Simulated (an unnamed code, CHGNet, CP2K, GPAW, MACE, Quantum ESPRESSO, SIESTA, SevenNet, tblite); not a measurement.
# Pnnm (COD entry) AlH3, size series (24 atoms) in other programs, against a plane-wave reference

Aim: run Pnnm (COD entry) AlH3, size series (24 atoms) in several programs and set results side by side. A plane-wave run serves as the reference.

Method: Kohn-Sham DFT, PBE, PAW, plane waves, in the unnamed code.

## Step 1: Set-up

The cell holds 24 atoms: 6 Al and 18 H. Cell: a = 5.381 Å, b = 7.356 Å, c = 5.775 Å, α = 90.0°, β = 90.0°, γ = 90.0°. It derives from AlH3 (Pnnm (measured, COD)), repeated 1×1×1. Pnnm (COD entry) AlH3 (cell 5.381, 7.356, 5.775, 90, 90, 90), 1 x 1 x 1 conventional cells; ideal positions. Then every atom was moved at random, 0.05 Å r.m.s. a Cartesian component (hydrogen 0.6 of that).

## Step 2: Plane-wave reference

The PAW files are the set soft_2.

Input file input.yaml:

```yaml
crystal:
  lattice:
    - [5.3806, 0.0, 0.0]
    - [0.0, 7.3555, 0.0]
    - [0.0, 0.0, 5.7751]
  atoms:
    - { symbol: Al, position: [0.00569, 0.99489, 0.508] }
    - { symbol: Al, position: [0.50171, 0.50667, 0.01047] }
    - { symbol: Al, position: [0.794, 0.09167, 0.9918] }
    - { symbol: Al, position: [0.19264, 0.90584, 0.98875] }
    [... 14 atom lines left out ...]
    - { symbol: H, position: [0.40573, 0.62762, 0.49518] }
    - { symbol: H, position: [0.58658, 0.37465, 0.50066] }
    - { symbol: H, position: [0.62338, 0.27666, 0.00462] }
    - { symbol: H, position: [0.38028, 0.72319, 0.00359] }
    - { symbol: H, position: [0.8789, 0.76949, 0.50449] }
    - { symbol: H, position: [0.12122, 0.22797, 0.50049] }
kpoints:
  mp_grid: { grid: [1, 1, 1] }
hamiltonian:
  xc: pbe
scf:
  occupations: { method: fermi_dirac, width: 0.05 }
output:
  forces: true
  eigenvalues: true
  populations: true
  stress: true
```

Run with:

```console
dft run input.yaml --threads 8 --pin off --max-ram 15872MiB --backend cpu --events-out ev --progress --plain --runs-dir out
```

Numbers of over 12 decimals in the logs are rounded to 6 here.

What it wrote:

```text
[...]
Pseudopotentials: kind: paw
Pseudopotential: Al, paw, valence charge 3, recommended cutoff 420 eV (normal), Al.paw
Pseudopotential: H, paw, valence charge 1, recommended cutoff 420 eV (normal), H.paw
[... 5 lines on functional and potentials left out ...]
Crystal: 24 atoms, lattice volume = 228.561 Å³
Basis set: ecut = 420 eV, 4455 PW (Γ), exchange–correlation on 72×100×80 points (8 copies of the dense FFT grid, shifted against one another)
Bands: 42, of which v1, the nominal top of the filled ones, is band 18 counted from 1 (17 counted from 0)
Symmetry: 1 space group operations
Space group: P1 (ITA 1), of the structure as read, at distance tolerance 6.1e-5 Å
k-points: 1
[... 5 lines on functional and potentials left out ...]
Initial density: superposition of atomic densities (neutral atoms: chi_scale 0, normalization atom), corrected by the library's trained network
Initial wavefunctions: pseudopotential atomic-orbital guess
[...]
SCF iter   1: F=—  HF=-3509.809652 eV  |F-HF|=—  |Δ(HF+E_count)|=         —  Δρ=6.61e-3  dr2=1.60e-1  ethr=1.77e-3  ⟨swp⟩=8.0  Hψ=258  notcnv=0  defer=4
preconditioner: auto → Resta (q_TF=auto, 2.005 Å⁻¹)  ε∞=2.8  [insulator: Δε(μ)=3.687 eV  Ē_g=11.036 eV  σ=0.050 eV  W_gap=1.00  n_scr=28 (ndim 8)  ℏωp=14.7 eV  f_vac=0.000  D(μ)=0.00/eV (n_scr^D=0)  ε∞_Penn≈2.8]
[...]
SCF iter   5: F=—  HF=-3509.772783 eV  |F-HF|=—  |Δ(HF+E_count)|=   3.99e-4  Δρ=2.61e-5  dr2=2.25e-6  ethr=1.40e-7  ⟨swp⟩=2.0  Hψ=42  notcnv=0  defer=18
SCF iter   6: F=-3509.772787 eV  HF=-3509.772787 eV  |F-HF|=7.06e-8  |Δ(HF+E_count)|=   3.72e-6  Δρ=4.66e-6  dr2=5.81e-8  ethr=2.78e-10  ⟨swp⟩=13.0  Hψ=335  notcnv=0
SCF 1 converged in 6 iterations: F = -3509.772787 eV  dr2 = 5.81e-8
[...]
SCF converged after 6 iterations
Free energy (F): -3509.772787 eV
Harris-Foulkes:  -3509.772787 eV  (|F-HF|=7.06e-8)
Internal energy: -3509.772787 eV  (E = F + TS)
E sigma→0 (E₀):  -3509.772787 eV
Fermi energy:    2.157443 eV
--- Per-component energies (eV) ---
[...]
Σ components = -3509.772787   (vs F -3509.772787, Δ=0.00e0)
--- Forces (eV/Å), atoms counted from 1 ---
  atom   1  Al    -0.44762247     0.61535007    -0.79944488
  atom   2  Al    -0.13424209    -0.59282576    -0.40835840
  atom   3  Al    -1.23879401     0.33274155     0.52445703
  atom   4  Al     2.06381573     0.56412506     0.83837071
[...]
atom  24  H      0.81301968    -0.19400773     0.04057024
  max |Σ_I F_I| component: 1.89e-5 eV/Å
--- Stress (GPa, compression-positive) ---
        4.150704      -0.842470      -0.146721
       -0.842458       3.155874      -0.131436
       -0.146727      -0.131430      -6.405295
  P = ⅓ Tr σ = 0.3004 GPa (3.004 kbar)
--- Band table (eV) ---
  k-point 0: bands = [... 14 lower, 11.4991, 11.9568]
--- Löwdin populations: 24 sites ---
  site symbol       q [e]
     0     Al      2.2867
     1     Al      2.2685
     2     Al      2.4134
[...]
23      H      1.2476
  spilling = 0.011681 (of n_electrons = 36.000000)
```

It took 0.87 s on 8 threads of Arm Neoverse V2, shared host; peak memory 0.32 GiB.

In the SCF lines HF is the Harris–Foulkes energy and dr2 the Hartree energy of the density residual, in eV; the loop may stop once dr2 is under the threshold and the program's other checks hold. Hψ counts applications of the Hamiltonian.

Numbers from this run:

```
free energy                                      : -3509.7728 eV
free energy per atom                             : -146.2405 eV/atom
SCF cycles                                       : 6
pressure                                         : 0.3004 GPa
r.m.s. force component                           : 0.697 eV/Å
longest force                                    : 2.868 eV/Å
Fermi energy                                     : 2.157 eV
gap (highest filled to lowest empty level) : 3.676 eV
spilling of the projection                       : 0.01168
```

Length of the force by element:

```tsv
element	coordination	atoms	mean length of the force (eV/Å)	spread	least	most
Al	all	6	1.70	0.722	0.732	2.87
H	all	18	0.843	0.305	0.270	1.63
```

Löwdin charges by element (they lack the spilled electrons, 0.018 e an atom on average):

```tsv
element	coordination	atoms	mean charge (e)	spread	least	most
Al	all	6	0.655	0.0528	0.587	0.732
H	all	18	-0.195	0.0327	-0.255	-0.152
```

The levels nearest the highest filled one (over half full), pooled over k-points and spins:

```tsv
level less the highest filled one (eV)	occupation
-1.68	2
-1.27	2
-0.936	2
-0.718	2
-0.462	2
0	2
3.68	0
3.79	0
4.26	0
4.97	0
5.27	0
5.45	0
```

The run ends at a pressure of 0.30 GPa, with forces up to 2.9 eV/Å.

## Step 3: The other programs

The programs:
- CHGNet: machine-learned potential, published weights.
- CP2K 2026.2: Gaussian basis with GTH pseudopotentials and a plane-wave density; labels give functional, basis (MOLOPT sets; SR short-range, UZH the newer set with its own potentials), grid cutoff/relative cutoff and solver (OT: orbital transformation; TRS4, TC2, SIGN: linear-scaling purification with its sparsity filter), or its built-in tight binding.
- GPAW 26.7.0: PAW with atomic orbitals (LCAO), plane waves or a real-space grid of spacing h.
- MACE: machine-learned potential, published weights.
- Quantum ESPRESSO 7.5: plane waves; labels (QE) give functional, pseudopotential set and cutoffs of waves/density.
- SIESTA 5.4.2: numerical atomic orbitals, whose automatically made sets are far from complete, with PseudoDojo norm-conserving potentials that we converted to its format (checked against plane waves on the same files for H, C, O, Si, Ge and Ca alone); labels give functional, basis size, energy shift and mesh cutoff.
- SevenNet: machine-learned potential, published weights.
- tblite 0.8.0: extended tight binding, driven from Python.

All use the same cell and atoms; the electronic-structure runs use the same k-mesh, and an electronic temperature of 580 K (0.05 eV) where levels are smeared.

Differences are against the plane-wave reference, forces as r.m.s. over components; share is that over the reference's r.m.s. force, slope the least-squares factor from reference forces to these. Total energies of different programs have different zeros and aren't compared.

```tsv
run	Δ force, r.m.s. (meV/Å)	share (%)	slope	Δ pressure (GPa)	Δ gap (eV)	cores	CPU time	memory (GiB)
reference	-	-	-	-	-	8	2.2 s	0.32
CHGNet 0.3.0 potential	307	44.1	0.616	0.304	-	1	-	-
CP2K BLYP, DZVP-MOLOPT-SR, 450/50 Ry, diagonalisation	137	19.6	1.075	-1.74	0.167	1	-	-
CP2K GFN1-xTB, diagonalisation	282	40.4	0.970	2.34	-	1	-	-
CP2K PBE+D4, DZVP-UZH, 450/50 Ry, diagonalisation	13.1	1.88	1.004	-1.98	0.0127	2	-	-
CP2K PBE, DZVP-MOLOPT-SR, 450/50 Ry, TC2 filter 1e-03, SCF 1e-04 (coarse)	41.8	6.00	1.018	-1.41	-	1	-	-
CP2K PBE, DZVP-MOLOPT-SR, 450/50 Ry, TC2 filter 1e-06, SCF 1e-06	39.8	5.71	1.028	-1.35	-	1	-	-
CP2K PBE, DZVP-MOLOPT-SR, 450/50 Ry, TC2 filter 1e-07, SCF 1e-07	39.4	5.65	1.028	-1.35	-	1	-	-
CP2K PBE, DZVP-MOLOPT-SR, 450/50 Ry, diagonalisation	39.2	5.63	1.028	-1.35	-0.0631	1	-	-
CP2K PBE, DZVP-UZH, 225/50 Ry, diagonalisation (coarse)	17.3	2.48	1.004	-0.560	0.0127	1	-	-
CP2K PBE, DZVP-UZH, 315/50 Ry, diagonalisation (coarse)	15.9	2.28	1.004	-0.560	0.0127	1	-	-
CP2K PBE, DZVP-UZH, 450/30 Ry, diagonalisation (coarse)	15.9	2.28	1.004	-0.560	0.0127	2	-	-
CP2K PBE, DZVP-UZH, 450/50 Ry, OT DIIS	15.9	2.28	1.004	-0.560	0.0127	2	-	-
CP2K PBE, DZVP-UZH, 450/50 Ry, diagonalisation	15.9	2.28	1.004	-0.560	0.0127	2	-	-
CP2K PBE, SZV-MOLOPT-SR, 450/50 Ry, diagonalisation (coarse)	390	55.9	1.424	1.90	-0.675	1	-	-
CP2K PBE, TZV2P-UZH, 450/50 Ry, diagonalisation	15.4	2.20	0.986	-0.278	0.0091	2	-	-
CP2K PBEsol, PBE potentials, DZVP-UZH, 450/50 Ry, diagonalisation	43.1	6.18	0.992	-0.463	-0.120	2	-	-
GPAW PBE, LCAO dzp, h 0.2 Å	46.3	6.65	0.991	-	-0.0755	1	-	-
GPAW PBE, LCAO dzp, h 0.2 Å, other mixer settings	46.0	6.60	0.992	-	-0.0755	1	-	-
GPAW PBE, LCAO sz(dzp), h 0.2 Å (coarse)	775	111	1.702	-	-0.635	1	-	-
GPAW PBE, plane waves 450 eV	15.2	2.18	1.009	-0.3	-0.0144	1	-	-
GPAW RPBE, LCAO dzp, h 0.2 Å	44.1	6.33	1.013	-	0.0777	1	-	-
MACE MP-0b3 medium potential	233	33.5	0.801	0.0222	-	1	-	-
QE PBE+D3(BJ), sssp-1.3.0-efficiency, 45/360 Ry	7.41	1.06	1.006	-1.84	-0.0059	1	-	-
QE PBE, sssp-1.3.0-efficiency, 45/360 Ry	4.53	0.650	1.004	-0.117	-0.0059	1	-	-
QE PBE, sssp-1.3.0-efficiency, 45/360 Ry, paro	4.50	0.646	1.004	-0.117	-0.006	1	-	-
SIESTA LDA, DZP, shift 0.01 Ry, mesh 300 Ry	71.5	10.3	0.988	-0.714	-0.366	1	-	-
SIESTA PBE, DZ, shift 0.01 Ry, mesh 300 Ry (coarse)	174	25.0	1.186	2.82	-0.283	1	-	-
SIESTA PBE, DZP, shift 0.002 Ry, mesh 300 Ry	66.3	9.51	1.039	1.73	-0.0568	1	-	-
SIESTA PBE, DZP, shift 0.01 Ry, mesh 300 Ry	60.2	8.63	1.042	1.49	-0.0447	1	-	-
SIESTA PBE, SZP, shift 0.01 Ry, mesh 300 Ry (coarse)	272	39.0	1.128	3.34	-0.175	1	-	-
SevenNet 0 potential	236	33.8	0.788	0.0061	-	1	-	-
tblite GFN2-xTB	469	67.3	0.912	4.59	-	1	-	-
```

Rows marked coarse were listed beforehand as settings not expected to be converged; some can still land near the reference.

CPU time is summed over cores on a shared host, where runs went side by side, so it is rough.

Left out of this page: tblite IPEA1-xTB (killed or ended with an error).

Mean charges by element (e), by run and scheme:

```tsv
run	scheme	Al	H
reference	Löwdin	+0.65	-0.19
CP2K BLYP, DZVP-MOLOPT-SR, 450/50 Ry, diagonalisation	Mulliken	+0.10	-0.03
CP2K GFN1-xTB, diagonalisation	Mulliken	+0.71	-0.24
CP2K PBE+D4, DZVP-UZH, 450/50 Ry, diagonalisation	Mulliken	+0.87	-0.29
CP2K PBE, DZVP-MOLOPT-SR, 450/50 Ry, TC2 filter 1e-06, SCF 1e-06	Mulliken	-0.02	+0.01
CP2K PBE, DZVP-MOLOPT-SR, 450/50 Ry, TC2 filter 1e-07, SCF 1e-07	Mulliken	-0.02	+0.01
CP2K PBE, DZVP-MOLOPT-SR, 450/50 Ry, diagonalisation	Mulliken	-0.02	+0.01
CP2K PBE, DZVP-UZH, 315/50 Ry, diagonalisation	Mulliken	+0.87	-0.29
CP2K PBE, DZVP-UZH, 450/50 Ry, OT DIIS	Mulliken	+0.87	-0.29
CP2K PBE, DZVP-UZH, 450/50 Ry, diagonalisation	Mulliken	+0.87	-0.29
CP2K PBE, TZV2P-UZH, 450/50 Ry, diagonalisation	Mulliken	+0.59	-0.20
CP2K PBEsol, PBE potentials, DZVP-UZH, 450/50 Ry, diagonalisation	Mulliken	+0.81	-0.27
SIESTA LDA, DZP, shift 0.01 Ry, mesh 300 Ry	Hirshfeld	+0.27	-0.09
SIESTA PBE, DZP, shift 0.002 Ry, mesh 300 Ry	Hirshfeld	+0.30	-0.10
SIESTA PBE, DZP, shift 0.01 Ry, mesh 300 Ry	Hirshfeld	+0.29	-0.10
tblite GFN2-xTB	Mulliken	+0.34	-0.11
```

The reference's Löwdin charges lack the electrons that the projection spills, 0.018 e an atom on average.

Within one program, basis, potentials and functional, energies share a zero. Each run against its twin at the usual cutoff or grid and solver:

```tsv
run	twin	Δ energy (meV/atom)	Δ force, r.m.s. (meV/Å)
CP2K PBE, DZVP-MOLOPT-SR, 450/50 Ry, TC2 filter 1e-03, SCF 1e-04	DZVP-MOLOPT-SR, 450/50 Ry, diagonalisation	0.158	13.2
CP2K PBE, DZVP-MOLOPT-SR, 450/50 Ry, TC2 filter 1e-06, SCF 1e-06	DZVP-MOLOPT-SR, 450/50 Ry, diagonalisation	0.0097	1.28
CP2K PBE, DZVP-MOLOPT-SR, 450/50 Ry, TC2 filter 1e-07, SCF 1e-07	DZVP-MOLOPT-SR, 450/50 Ry, diagonalisation	0.0033	0.282
CP2K PBE, DZVP-UZH, 225/50 Ry, diagonalisation	DZVP-UZH, 450/50 Ry, diagonalisation	0.0018	7.53
CP2K PBE, DZVP-UZH, 315/50 Ry, diagonalisation	DZVP-UZH, 450/50 Ry, diagonalisation	-8.0e-4	0.135
CP2K PBE, DZVP-UZH, 450/30 Ry, diagonalisation	DZVP-UZH, 450/50 Ry, diagonalisation	0.001	0.016
CP2K PBE, DZVP-UZH, 450/50 Ry, OT DIIS	DZVP-UZH, 450/50 Ry, diagonalisation	0	0.006
GPAW PBE, LCAO dzp, h 0.2 Å, other mixer settings	LCAO dzp, h 0.2 Å	0	0.847
QE PBE, sssp-1.3.0-efficiency, 45/360 Ry, paro	sssp-1.3.0-efficiency, 45/360 Ry	0	0.085
```

A second geometry, displaced anew (every atom was moved at random, 0.06 Å r.m.s. a Cartesian component (hydrogen 0.6 of that)), gives an energy difference that all programs can be tested on. The reference puts it at -5.764 meV/atom.

```tsv
run	energy less the first geometry's (meV/atom)	error (meV/atom)	force share at the second geometry (%)
CP2K GFN1-xTB, diagonalisation	-19.98	-14.2	58.4
SevenNet 0 potential	-5.390	0.374	33.0
tblite GFN2-xTB	-6.168	-0.404	66.8
GPAW PBE, LCAO dzp, h 0.2 Å	-4.071	1.69	6.89
SIESTA PBE, DZP, shift 0.01 Ry, mesh 300 Ry	-4.830	0.933	8.01
CP2K PBE, DZVP-UZH, 450/50 Ry, diagonalisation	-6.428	-0.664	2.57
CHGNet 0.3.0 potential	-6.809	-1.05	43.1
QE PBE, sssp-1.3.0-efficiency, 45/360 Ry	-5.634	0.130	0.932
MACE MP-0b3 medium potential	-6.841	-1.08	32.4
CP2K PBE, DZVP-MOLOPT-SR, 450/50 Ry, TC2 filter 1e-03, SCF 1e-04	-6.469	-0.705	5.87
CP2K PBE, DZVP-MOLOPT-SR, 450/50 Ry, TC2 filter 1e-07, SCF 1e-07	-6.528	-0.765	5.35
GPAW PBE, plane waves 450 eV	-5.409	0.355	2.26
CP2K PBE, TZV2P-UZH, 450/50 Ry, diagonalisation	-5.843	-0.0792	2.07
CP2K PBE, DZVP-MOLOPT-SR, 450/50 Ry, diagonalisation	-6.527	-0.763	5.33
CP2K PBE, SZV-MOLOPT-SR, 450/50 Ry, diagonalisation	-13.87	-8.10	46.4
CP2K PBE, DZVP-MOLOPT-SR, 450/50 Ry, TC2 filter 1e-06, SCF 1e-06	-6.528	-0.764	5.42
SIESTA PBE, SZP, shift 0.01 Ry, mesh 300 Ry	-0.6556	5.11	33.0
CP2K PBE, DZVP-UZH, 450/30 Ry, diagonalisation	-6.428	-0.664	2.57
GPAW PBE, LCAO sz(dzp), h 0.2 Å	-21.16	-15.4	98.9
CP2K PBEsol, PBE potentials, DZVP-UZH, 450/50 Ry, diagonalisation	-4.241	1.52	5.82
SIESTA LDA, DZP, shift 0.01 Ry, mesh 300 Ry	-3.034	2.73	9.68
CP2K PBE, DZVP-UZH, 315/50 Ry, diagonalisation	-6.428	-0.664	2.58
CP2K PBE, DZVP-UZH, 225/50 Ry, diagonalisation	-6.431	-0.667	2.81
SIESTA PBE, DZ, shift 0.01 Ry, mesh 300 Ry	-10.97	-5.21	22.4
CP2K BLYP, DZVP-MOLOPT-SR, 450/50 Ry, diagonalisation	-11.13	-5.37	18.2
CP2K PBE+D4, DZVP-UZH, 450/50 Ry, diagonalisation	-6.395	-0.631	2.58
GPAW PBE, LCAO dzp, h 0.2 Å, other mixer settings	-4.071	1.69	6.86
QE PBE+D3(BJ), sssp-1.3.0-efficiency, 45/360 Ry	-5.634	0.130	1.15
QE PBE, sssp-1.3.0-efficiency, 45/360 Ry, paro	-5.634	0.130	0.931
CP2K PBE, DZVP-UZH, 450/50 Ry, OT DIIS	-6.428	-0.664	2.57
SIESTA PBE, DZP, shift 0.002 Ry, mesh 300 Ry	-4.656	1.11	8.88
GPAW RPBE, LCAO dzp, h 0.2 Å	-4.493	1.27	6.54
```

## Step 4: Outcome

| Quantity | Value |
| --- | --- |
| reference r.m.s. force component | 0.697 eV/Å |
| nearest in forces | a tie at 0.65 % of 2 runs: QE PBE, sssp-1.3.0-efficiency, 45/360 Ry; QE PBE, sssp-1.3.0-efficiency, 45/360 Ry, paro |
| farthest in forces | GPAW PBE, LCAO sz(dzp), h 0.2 Å (coarse), 111 % |

**Reading.** PBE on plane waves or a grid with other potentials, cutoffs or grids, coarse settings apart, differs from the reference by 0.65 % (QE PBE, sssp-1.3.0-efficiency, 45/360 Ry, paro) to 2.2 % (GPAW PBE, plane waves 450 eV) of the r.m.s. force; this holds the reference's own error, so differences of a few per cent don't tell which side is nearer the exact PBE result (QE's 45 Ry are 612 eV, against the reference's 420 eV). The PBE runs in local orbitals, coarse settings apart, differ by 2.2 % (CP2K PBE, TZV2P-UZH, 450/50 Ry, diagonalisation) to 9.5 % (SIESTA PBE, DZP, shift 0.002 Ry, mesh 300 Ry); basis, grid and potentials can all enter. Tight binding differs by 40 % (CP2K GFN1-xTB, diagonalisation) to 67 % (tblite GFN2-xTB); it is another model, with fitted parameters of its own, and the xTB methods hold dispersion. Machine-learned potentials differ by 33 % (MACE MP-0b3 medium potential) to 44 % (CHGNet 0.3.0 potential); they were trained on other programs' data. Among those trained on PBE data the slope goes as low as 0.62, which softening far from their training structures can give, though the reference's k-sampling is untested too. Rows with another functional or a dispersion term differ by 1.1 % (QE PBE+D3(BJ), sssp-1.3.0-efficiency, 45/360 Ry) to 20 % (CP2K BLYP, DZVP-MOLOPT-SR, 450/50 Ry, diagonalisation), which mixes the change of model with differences of basis and potentials, some of them made for another functional. CP2K GFN1-xTB, diagonalisation needed 106 SCF steps. Runs with settings chosen to be coarse differ by 2.3 % (CP2K PBE, DZVP-UZH, 315/50 Ry, diagonalisation) to 111 % (GPAW PBE, LCAO sz(dzp), h 0.2 Å), their programs' other errors included. CP2K PBE, SZV-MOLOPT-SR, 450/50 Ry, diagonalisation stiffens the forces by a factor of 1.42 while following their directions (correlation 0.969); the slopes of the 15 CP2K runs lie between 0.97 and 1.42. At the same functional, gaps differ from the reference's 3.68 eV by between -0.67 and +0.01 eV. These are spacings on the run's k-points, which needn't hold the band edges. In pressure, SIESTA PBE, SZP, shift 0.01 Ry, mesh 300 Ry misses by +3.3 GPa, at the same functional. Charges hang on model, scheme and program or settings: among these rows the mean for Al runs from -0.02 to +0.87 e. With TC2, tightening the sparsity filter from 1e-03 to 1e-07, and the SCF threshold with it, takes the force difference from the cubic solver from 13 to 0.28 meV/Å. The energy difference between the two geometries, -5.76 meV/atom in the reference, is met best by CP2K PBE, TZV2P-UZH, 450/50 Ry, diagonalisation (-0.0792) and worst by GPAW PBE, LCAO sz(dzp), h 0.2 Å (coarse) (-15.4). In the reference: filled and empty levels are parted by 3.68 eV at Γ alone; the mesh holds the band edges only if they fold onto it, so the gap at this level can be narrower or closed, while semilocal functionals tend to narrow gaps against experiment. In the reference: mean Löwdin charges: Al +0.65, H -0.19 e (they miss 1.2 % of the electrons, so they add up to more than the cell's charge). Periodic xTB results under one method name differ between programs and library versions. Machine-learned potentials mimic data converged in k, so the reference's own k-point error enters their differences. The cell is under 6 Å thick along two periodic directions, so every atom has periodic images of itself close by, which move with it and show among its neighbours and in g(r). The reference's stress is far from hydrostatic: its diagonal is 4.2, 3.2, -6.4 GPa, compression counted positive. The electronic-structure runs sample only Γ, in a cell whose shortest periodic width is 5 Å.

[Also dropped from logs without a mark: logging warnings of Python, and SIESTA's first energy breakdown and zero terms.]

[Logs are printed without paths, hosts, clocks, repeated set-up lines and the standing remarks that a program may print on its own settings, such as how far it seeks lower states.]

[Hosts, paths, dates, database ids (printed as entryN), source tags and the programs' standing remarks are cut or masked in the printed files.]
